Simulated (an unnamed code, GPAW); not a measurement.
# Polarisability and absorbance of two-dimensional PbI2 (model structure)

Aim: how much light one layer of PbI2 (model structure) absorbs, and at which energies. The structure is a model built here, which may or may not match a known phase. The cell is first relaxed with the unnamed code.

Main program and level: GPAW 26.7.0; DFT, revPBE, plane-wave PAW (GPAW data sets), scalar-relativistic, RPA, optical limit.

### 1. Set-up

The cell holds 3 atoms: 1 Pb and 2 I. Its edges and angles: a = 4.373 Å, b = 4.373 Å, c = 30.989 Å, α = 90.0°, β = 90.0°, γ = 120.0°. All Ge replaced by Pb in a single layer of GeI2. Vacuum lies along c. The height across the vacuum is the one that the program set for its solve, not the one typed.

### 2. Relaxation

Spectra hang on bond lengths, so the cell is first brought to its minimum.

This step: DFT, revPBE, plane-wave PAW, default files, scalar-relativistic, relaxation (unnamed code).

Input file input.yaml:

```yaml
crystal:
  lattice:
    - [4.3728191019, 0.0, 0.0]
    - [-2.1864095509, 3.7869724284, 0.0]
    - [0.0, 0.0, 19.395]
  atoms:
    - { symbol: Pb, position: [0.3333333333, 0.6666666667, 0.5] }
    - { symbol: I, position: [0.0, 0.0, 0.59266836] }
    - { symbol: I, position: [0.6666666667, 0.3333333333, 0.40733164] }
  periodic: [true, true, false]
kpoints:
  mp_grid: { grid: [6, 6, 1] }
scf:
  occupations: { method: fermi_dirac, width: 0.05 }
hamiltonian:
  xc: revpbe
output:
  forces: true
  stress: true
relax:
  f_tol: 0.02
  max_steps: 50
  cell: {}
```

Run with:

```bash
$ dft run input.yaml --threads 1 --pin off --max-ram 4096MiB --backend cpu --events-out ev --progress --plain --runs-dir out
```

Numbers of over 12 decimals in the logs are rounded to 6 here.

The log of the run:

```text
Warning: crystal.periodic: the lattice vector that does not repeat stood 0.000° off the slab's normal, 19.395 Å along it as the deck builds it. The run solves the slab on a vector along the normal, 30.989 Å long, with every atom where it was (on the deck's vector they left 15.80 Å outside them, and the widest stretch free of ions among them is 1.80 Å). A fractional position that the run reports is one of the run's ce [...]
crystal.periodic: the lattice vector that does not repeat stood 0.000° off the slab's normal, 19.395 Å along it as the deck builds it. The run solves the slab on a vector along the normal, 30.989 Å long, with every atom where it was (on the deck's vector they left 15.80 Å outside them, and the widest stretch free of ions among them is 1.80 Å). A fractional position that the run reports is one of the run's cell, which [...]
Engine: dft, aarch64-unknown-linux-gnu
Pseudopotentials: kind: paw
Pseudopotential: Pb, paw, valence charge 14, recommended cutoff 420 eV (normal), Pb.paw
Pseudopotential: I, paw, valence charge 17, recommended cutoff 420 eV (normal), I.paw
Functional definition: revPBE
  parameter kappa = 1.245
  parameter beta = 0.066725
  exchange = pbe_x(kappa = kappa, mu = beta*pi^2/3)
  correlation = pbe_c(beta = beta)
Crystal: 3 atoms, lattice volume = 513.173 Å³
Basis set: ecut = 420 eV, 10129 PW (Γ), exchange–correlation on 60×60×432 points (8 copies of the dense FFT grid, shifted against one another)
Bands: 29, of which v1, the nominal top of the filled ones, is band 24 counted from 1 (23 counted from 0)
Symmetry: 12 space group operations
Space group: P-3m1 (ITA 164), of the structure as read, at distance tolerance 8.0e-5 Å
k-points: 7 of 36
Non-local potential: Pb, projectors of the file, l = 0: 2, l = 1: 2, l = 2: 2, l = 3: 2
Non-local potential: I, projectors of the file, l = 0: 2, l = 1: 2, l = 2: 2, l = 3: 2
PAW form: soft (Blöchl's): semilocal exchange-correlation on the pseudo side does not see the compensation charge
PAW frozen core: Pb, regenerated for the run's functional, and the local potential with it (the file was generated under x = pbe(κ = 0.804, μ = 0.219515), c = pbe(β = 0.066725))
PAW frozen core: I, regenerated for the run's functional, and the local potential with it (the file was generated under x = pbe(κ = 0.804, μ = 0.219515), c = pbe(β = 0.066725))
PAW one-centre angular grid: Pb, 590 points (default); XC on 64 Gauss nodes
PAW one-centre angular grid: I, 590 points (default); XC on 64 Gauss nodes
Initial density: superposition of atomic densities (neutral atoms: chi_scale 0, normalization atom), corrected by the library's trained network
Initial wavefunctions: pseudopotential atomic-orbital guess
Functional: x = revpbe(κ = 1.245, μ = 0.219515), c = pbe(β = 0.066725)
SCF iter   1: F=—  HF=-26957.832240 eV  |F-HF|=—  |Δ(HF+E_count)|=         —  Δρ=6.70e-4  dr2=2.69e-3  ethr=1.77e-3  ⟨swp⟩=15.7  Hψ=1444  notcnv=0
preconditioner: auto → Resta (q_TF=auto, 1.838 Å⁻¹)  ε∞=1.4  [insulator: Δε(μ)=2.554 eV  Ē_g=13.518 eV  σ=0.050 eV  W_gap=1.00  n_scr=60 (ndim 8)  ℏωp=8.7 eV  f_vac=0.760  D(μ)=0.00/eV (n_scr^D=0)  ε∞_Penn≈1.4  vacuum switching on, ρ_ref=1.3e-2 e/Å³]
SCF iter   2: F=—  HF=-26957.832886 eV  |F-HF|=—  |Δ(HF+E_count)|=   6.46e-4  Δρ=2.81e-4  dr2=1.25e-3  ethr=5.60e-6  ⟨swp⟩=4.1  Hψ=568  notcnv=0  defer=6
SCF iter   3: F=—  HF=-26957.832898 eV  |F-HF|=—  |Δ(HF+E_count)|=   1.25e-5  Δρ=1.65e-4  dr2=2.10e-4  ethr=2.60e-6  ⟨swp⟩=3.9  Hψ=443  notcnv=0  defer=6
SCF iter   4: F=—  HF=-26957.833021 eV  |F-HF|=—  |Δ(HF+E_count)|=   1.22e-4  Δρ=8.10e-5  dr2=3.66e-5  ethr=4.38e-7  ⟨swp⟩=2.1  Hψ=269  notcnv=0  defer=6
SCF iter   5: F=—  HF=-26957.833194 eV  |F-HF|=—  |Δ(HF+E_count)|=   1.74e-4  Δρ=3.31e-5  dr2=8.06e-6  ethr=7.62e-8  ⟨swp⟩=3.1  Hψ=385  notcnv=0  defer=6
SCF iter   6: F=—  HF=-26957.833197 eV  |F-HF|=—  |Δ(HF+E_count)|=   2.58e-6  Δρ=1.22e-5  dr2=1.96e-6  ethr=1.68e-8  ⟨swp⟩=2.6  Hψ=297  notcnv=0  defer=6
SCF iter   7: F=-26957.833196 eV  HF=-26957.833196 eV  |F-HF|=9.17e-9  |Δ(HF+E_count)|=   2.88e-7  Δρ=2.20e-6  dr2=1.77e-8  ethr=2.08e-10  ⟨swp⟩=5.4  Hψ=1085  notcnv=0
SCF 1 converged in 7 iterations: F = -26957.833196 eV  dr2 = 1.77e-8
  greatest PAW one-centre occupation: 0.999 electrons in one spin orbital (limit 2), on the I atom at site 2 (counted from 0), in its partial waves of l = 2
relax step   1: F+E_penalty+E_count = -26957.83319641 eV  Δ(F+E_penalty+E_count) = +0.000e0 eV  max|allowed force component| = 1.141e0 eV/Å  Δτ_max = 0.0000 Å  P = +4.785 N/m  Ω = 513.173 Å³  fix = [c, alpha, beta]  reactions: c +0.000 N/m  (7 SCF iters, dr2 threshold 1.00e-7 eV, accepted)
Crystal: 3 atoms, lattice volume = 527.473 Å³
Basis set: ecut = 420 eV, 10369 PW (Γ), exchange–correlation on 60×60×432 points (8 copies of the dense FFT grid, shifted against one another)
Initial density: handed on by an earlier stage of this run
Initial wavefunctions: those handed on with the density
iter 1 solved again at ethr=2.07e-4 eV; its pass at ethr=3.10e-3 eV (dr2=9.92e-2 eV) is discarded
SCF iter   1: F=—  HF=-26958.177748 eV  |F-HF|=—  |Δ(HF+E_count)|=         —  Δρ=2.71e-3  dr2=9.78e-2  ethr=2.07e-4  ⟨swp⟩=2.0  Hψ=1448  notcnv=0
preconditioner: auto → Resta (q_TF=auto, 1.830 Å⁻¹)  ε∞=1.4  [insulator: Δε(μ)=2.915 eV  Ē_g=13.202 eV  σ=0.050 eV  W_gap=1.00  n_scr=72 (ndim 8)  ℏωp=8.6 eV  f_vac=0.749  D(μ)=0.00/eV (n_scr^D=0)  ε∞_Penn≈1.4  vacuum switching on, ρ_ref=1.3e-2 e/Å³]
SCF iter   2: F=—  HF=-26958.163464 eV  |F-HF|=—  |Δ(HF+E_count)|=   1.43e-2  Δρ=1.53e-3  dr2=2.89e-2  ethr=2.04e-4  ⟨swp⟩=4.0  Hψ=365  notcnv=0
SCF iter   3: F=—  HF=-26958.157658 eV  |F-HF|=—  |Δ(HF+E_count)|=   5.81e-3  Δρ=8.80e-4  dr2=1.98e-3  ethr=6.02e-5  ⟨swp⟩=3.6  Hψ=434  notcnv=0  defer=4
SCF iter   4: F=—  HF=-26958.157901 eV  |F-HF|=—  |Δ(HF+E_count)|=   2.43e-4  Δρ=1.47e-4  dr2=5.99e-5  ethr=4.13e-6  ⟨swp⟩=2.3  Hψ=276  notcnv=0  defer=4
SCF iter   5: F=—  HF=-26958.158068 eV  |F-HF|=—  |Δ(HF+E_count)|=   1.66e-4  Δρ=3.06e-5  dr2=3.64e-6  ethr=1.25e-7  ⟨swp⟩=3.3  Hψ=397  notcnv=0  defer=4
SCF iter   6: F=-26958.158073 eV  HF=-26958.158073 eV  |F-HF|=1.20e-7  |Δ(HF+E_count)|=   5.00e-6  Δρ=5.38e-6  dr2=1.42e-7  ethr=6.25e-10  ⟨swp⟩=7.6  Hψ=967  notcnv=0
SCF 2 converged in 6 iterations: F = -26958.158073 eV  dr2 = 1.42e-7
relax step   2: F+E_penalty+E_count = -26958.15807263 eV  Δ(F+E_penalty+E_count) = -3.249e-1 eV  max|allowed force component| = 1.302e-1 eV/Å  Δτ_max = 0.1912 Å  P = +1.839 N/m  Ω = 527.473 Å³  energy of the carried Pulay correction = -3.185e-4 eV  fix = [c, alpha, beta]  reactions: c +0.000 N/m  (6 SCF iters, dr2 threshold 3.00e-7 eV, accepted)
Crystal: 3 atoms, lattice volume = 550.914 Å³
Basis set: ecut = 420 eV, 10753 PW (Γ), exchange–correlation on 60×60×432 points (8 copies of the dense FFT grid, shifted against one another)
iter 1 solved again at ethr=5.25e-6 eV; its pass at ethr=3.10e-3 eV (dr2=2.52e-3 eV) is discarded
SCF iter   1: F=—  HF=-26958.222456 eV  |F-HF|=—  |Δ(HF+E_count)|=         —  Δρ=4.11e-4  dr2=2.60e-3  ethr=5.25e-6  ⟨swp⟩=3.6  Hψ=1604  notcnv=0
preconditioner: auto → Resta (q_TF=auto, 1.817 Å⁻¹)  ε∞=1.4  [insulator: Δε(μ)=2.803 eV  Ē_g=13.198 eV  σ=0.050 eV  W_gap=1.00  n_scr=70 (ndim 8)  ℏωp=8.4 eV  f_vac=0.753  D(μ)=0.00/eV (n_scr^D=0)  ε∞_Penn≈1.4  vacuum switching on, ρ_ref=1.3e-2 e/Å³]
SCF iter   2: F=—  HF=-26958.222170 eV  |F-HF|=—  |Δ(HF+E_count)|=   2.86e-4  Δρ=2.37e-4  dr2=8.67e-4  ethr=5.25e-6  ⟨swp⟩=2.7  Hψ=292  notcnv=0
SCF iter   3: F=—  HF=-26958.222103 eV  |F-HF|=—  |Δ(HF+E_count)|=   6.78e-5  Δρ=1.29e-4  dr2=1.41e-4  ethr=1.81e-6  ⟨swp⟩=3.3  Hψ=350  notcnv=0
SCF iter   4: F=—  HF=-26958.222277 eV  |F-HF|=—  |Δ(HF+E_count)|=   1.74e-4  Δρ=4.73e-5  dr2=1.79e-5  ethr=2.94e-7  ⟨swp⟩=2.4  Hψ=283  notcnv=0
SCF iter   5: F=—  HF=-26958.222291 eV  |F-HF|=—  |Δ(HF+E_count)|=   1.38e-5  Δρ=1.30e-5  dr2=9.14e-7  ethr=3.73e-8  ⟨swp⟩=3.0  Hψ=326  notcnv=0
SCF iter   6: F=-26958.222292 eV  HF=-26958.222292 eV  |F-HF|=2.17e-8  |Δ(HF+E_count)|=   1.55e-6  Δρ=3.48e-6  dr2=5.30e-8  ethr=6.25e-10  ⟨swp⟩=7.0  Hψ=935  notcnv=0
SCF 3 converged in 6 iterations: F = -26958.222292 eV  dr2 = 5.30e-8
relax step   3: F+E_penalty+E_count = -26958.22229236 eV  Δ(F+E_penalty+E_count) = -6.422e-2 eV  max|allowed force component| = 7.180e-5 eV/Å  Δτ_max = 0.0155 Å  P = +1.012 N/m  Ω = 550.914 Å³  energy of the carried Pulay correction = -8.222e-4 eV  fix = [c, alpha, beta]  reactions: c +0.000 N/m  (6 SCF iters, dr2 threshold 3.00e-7 eV, accepted)
[...]
relax step   4: F+E_penalty+E_count = -26958.27197826 eV  Δ(F+E_penalty+E_count) = -4.969e-2 eV  max|allowed force component| = 5.992e-2 eV/Å  Δτ_max = 0.0719 Å  P = +0.089 N/m  Ω = 594.004 Å³  energy of the carried Pulay correction = -1.693e-3 eV  fix = [c, alpha, beta]  reactions: c +0.000 N/m  (6 SCF iters, dr2 threshold 3.00e-7 eV, accepted)
[...]
relax step   5: F+E_penalty+E_count = -26958.27555901 eV  Δ(F+E_penalty+E_count) = -3.581e-3 eV  max|allowed force component| = 1.343e-2 eV/Å  Δτ_max = 0.0560 Å  P = -0.002 N/m  Ω = 609.104 Å³  energy of the carried Pulay correction = -1.982e-3 eV  fix = [c, alpha, beta]  reactions: c -0.000 N/m  (6 SCF iters, dr2 threshold 2.24e-7 eV, accepted)
Basis set: ecut = 420 eV, 11785 PW (Γ), exchange–correlation on 64×64×432 points (8 copies of the dense FFT grid, shifted against one another)
Initial wavefunctions: pseudopotential atomic-orbital guess (no wavefunctions were taken with the density)
iter 1 solved again at ethr=9.51e-6 eV; its pass at ethr=3.10e-3 eV (dr2=4.56e-3 eV) is discarded
SCF iter   1: F=—  HF=-26958.199874 eV  |F-HF|=—  |Δ(HF+E_count)|=         —  Δρ=6.76e-4  dr2=3.25e-4  ethr=9.51e-6  ⟨swp⟩=3.9  Hψ=1819  notcnv=0
preconditioner: auto → Resta (q_TF=auto, 1.786 Å⁻¹)  ε∞=1.4  [insulator: Δε(μ)=2.581 eV  Ē_g=13.077 eV  σ=0.050 eV  W_gap=1.00  n_scr=70 (ndim 8)  ℏωp=8.0 eV  f_vac=0.763  D(μ)=0.00/eV (n_scr^D=0)  ε∞_Penn≈1.4  vacuum switching on, ρ_ref=1.2e-2 e/Å³]
SCF iter   2: F=—  HF=-26958.250506 eV  |F-HF|=—  |Δ(HF+E_count)|=   5.06e-2  Δρ=3.40e-4  dr2=1.40e-4  ethr=6.77e-7  ⟨swp⟩=3.4  Hψ=391  notcnv=0
SCF iter   3: F=—  HF=-26958.261976 eV  |F-HF|=—  |Δ(HF+E_count)|=   1.15e-2  Δρ=2.44e-4  dr2=3.03e-5  ethr=2.92e-7  ⟨swp⟩=2.3  Hψ=301  notcnv=0
SCF iter   4: F=—  HF=-26958.275089 eV  |F-HF|=—  |Δ(HF+E_count)|=   1.31e-2  Δρ=9.66e-5  dr2=1.45e-5  ethr=6.32e-8  ⟨swp⟩=3.0  Hψ=354  notcnv=0
SCF iter   5: F=—  HF=-26958.278064 eV  |F-HF|=—  |Δ(HF+E_count)|=   2.97e-3  Δρ=1.50e-5  dr2=1.04e-6  ethr=3.01e-8  ⟨swp⟩=2.9  Hψ=313  notcnv=0
SCF iter   6: F=—  HF=-26958.278220 eV  |F-HF|=—  |Δ(HF+E_count)|=   1.56e-4  Δρ=2.15e-6  dr2=3.10e-8  ethr=2.16e-9  ⟨swp⟩=3.9  Hψ=425  notcnv=0
SCF iter   7: F=—  HF=-26958.278222 eV  |F-HF|=—  |Δ(HF+E_count)|=   1.14e-6  Δρ=5.50e-7  dr2=2.19e-9  ethr=6.47e-11  ⟨swp⟩=3.4  Hψ=435  notcnv=0
SCF iter   8: F=—  HF=-26958.278222 eV  |F-HF|=—  |Δ(HF+E_count)|=   1.36e-7  Δρ=1.90e-7  dr2=3.17e-10  ethr=4.56e-12  ⟨swp⟩=3.1  Hψ=349  notcnv=0
SCF iter   9: F=—  HF=-26958.278222 eV  |F-HF|=—  |Δ(HF+E_count)|=   3.38e-9  Δρ=3.57e-8  dr2=4.85e-11  ethr=1.00e-12  ⟨swp⟩=2.3  Hψ=329  notcnv=0
SCF iter  10: F=-26958.278222 eV  HF=-26958.278222 eV  |F-HF|=4.70e-9  |Δ(HF+E_count)|=   3.61e-9  Δρ=1.82e-8  dr2=2.12e-12  ethr=1.00e-12  ⟨swp⟩=8.7  Hψ=1051  notcnv=0
SCF 6 converged in 10 iterations: F = -26958.278222 eV  dr2 = 2.12e-12
relax step   6: F+E_penalty+E_count = -26958.27822168 eV  Δ(F+E_penalty+E_count) = -2.663e-3 eV  max|allowed force component| = 1.331e-2 eV/Å  Δτ_max = 0.0000 Å  P = +0.030 N/m  Ω = 609.104 Å³  fix = [c, alpha, beta]  reactions: c +0.000 N/m  stress off target by 2.97e-2 N/m on what of the cell is left free  SCF on the basis re-selected at this cell (its energy is not comparable with the rows above)  (10 SCF iters)
basis re-selected at this cell: Δ(F+E_penalty+E_count) = -2.663e-3 eV, ΔP = +0.032 N/m vs the last step (what re-selecting the basis moved, of the pressure what is left beyond the Pulay correction that the steps carried, after the strain that the cell walked since its last selection, with what the two solves' SCF thresholds leave and, on support functions, any second-order correction that the steps lacked; it is no measure of the basis error at this ecutwfc). The dense FFT grid was sized anew with the basis: this SCF ran on 32×32×216 points, the steps before it on 30×30×216, so part of this shift can come from that change (see relax.cell in the input reference). [rest of the remark cut]
SCF converged after 10 iterations
Free energy (F): -26958.278222 eV
Harris-Foulkes:  -26958.278222 eV  (|F-HF|=4.70e-9)
Internal energy: -26958.278222 eV  (E = F + TS)
E sigma→0 (E₀):  -26958.278222 eV
Fermi energy:    -5.145713 eV
--- Per-component energies (eV) ---
  E_band       = -1407.875814
  E_kinetic    = 661.357062
  E_local      = -67739.169405  (includes V_loc(G=0)·N_el)
  E_nonlocal   = 166.736036
  E_hartree    = 33526.131047
  E_xc         = -476.748807
  E_vxc        = -387.680119  (∫ρ·V_xc dr)
  E_paw        = -20058.490267  (= ΣΔE_a)
  E_vpaw       = -1161.381804  (= ΣTr[D̂ρ^β])
  E_aug_tail   = 0.000034  (compensation charges beyond the density's cutoff)
  E_ewald      = 26961.938244
  E_core_change = -0.032166  (= ΣΔE_core)
  E_smearing   = -0.000000  (= −TS)
  E_closure    = 0.000000  (closes the sum)
  Σ components = -26958.278222   (vs F -26958.278222, Δ=0.00e0)
--- Forces (eV/Å), atoms counted from 1 ---
  atom   1  Pb     0.00000000     0.00000000     0.00000000
  atom   2  I     -0.00000000    -0.00000000     0.01331463
  atom   3  I      0.00000000     0.00000000    -0.01331463
  max |Σ_I F_I| component: 2.31e-18 eV/Å
--- 2D stress c σ (N/m, compression-positive) ---
        0.029702      -0.000000       0.000000
       -0.000000       0.029702      -0.000000
        0.000000      -0.000000       0.000000
  P = ½ c Tr σ = 0.0297 N/m
--- Relaxed structure (5 steps of the walk, 5 accepted, 1 SCFs on fresh bases) ---
  F+E_penalty+E_count = -26958.27822168 eV   max|allowed force component| = 1.331e-2 eV/Å   (the final SCF, on the basis selected at the relaxed cell)
  cell:  # Å, volume = 609.1044 Å³
    - [4.764039, -3.145023821208503e-11, 0]
    - [-2.382019, 4.125779, 0]
    - [0, 0, 30.9892113688]
  atoms:
    - { symbol: Pb, position: [0.333333, 0.666667, 0.312931] }
    - { symbol: I, position: [-2.3343429780430346e-19, 2.334342977989656e-19, 0.372471] }
    - { symbol: I, position: [0.666667, 0.333333, 0.253392] }
```

The job ended after 32 s (1 thread of Arm Neoverse V2, shared host; peak memory 0.65 GiB).

With the open boundary the program solves in a cell lengthened to 31.0 Å along the normal; volumes below are of that cell.

Step by step:

```csv
step,energy less that of the first step (eV),largest force component (eV/Å),volume (Å³)
1,0.0000,1.1413,513.17
2,-0.3249,0.1302,527.47
3,-0.3891,0.0001,550.91
4,-0.4388,0.0599,594.00
5,-0.4424,0.0134,609.10
6*,-0.4450,0.0133,609.10
```

Relaxation steps marked * repeat the geometry before them on a plane-wave basis chosen anew for their cell, so energy and pressure can jump there.

Forces are held to the 12 operations that the run works with; a distortion that breaks them can't arise in this run.

```csv
cell as run,before,after,change
a (Å),4.373,4.764,+8.9 %
b (Å),4.373,4.764,+8.9 %
```

The atoms that moved most (Å, along periodic axes as changes of fractional coordinates times the final cell, across vacuum about the mean position):

```csv
atom,dx,dy,dz,length
I3,0.000,0.000,-0.048,0.048
I2,0.000,0.000,0.048,0.048
```

The relaxed structure:

```
Pb I
1.0
     4.76404    0.00000    0.00000
    -2.38202    4.12578    0.00000
     0.00000    0.00000   30.98921
Pb I
1 2
Direct
  0.33333 0.66667 0.31293
  0.00000 0.00000 0.37247
  0.66667 0.33333 0.25339
```

The relaxation ends with a largest force component of 0.013 eV/Å.

(Part 1 of 2 ends here.)

[Machine, clock and banner lines and Python warnings are left out of the logs.]

[Logs are printed without paths, hosts, clocks, repeated set-up lines and the standing remarks that a program may print on its own settings, such as how far it seeks lower states.]

[Hosts, paths, dates, database ids (printed as entryN), source tags and the programs' standing remarks are cut or masked in the printed files.]
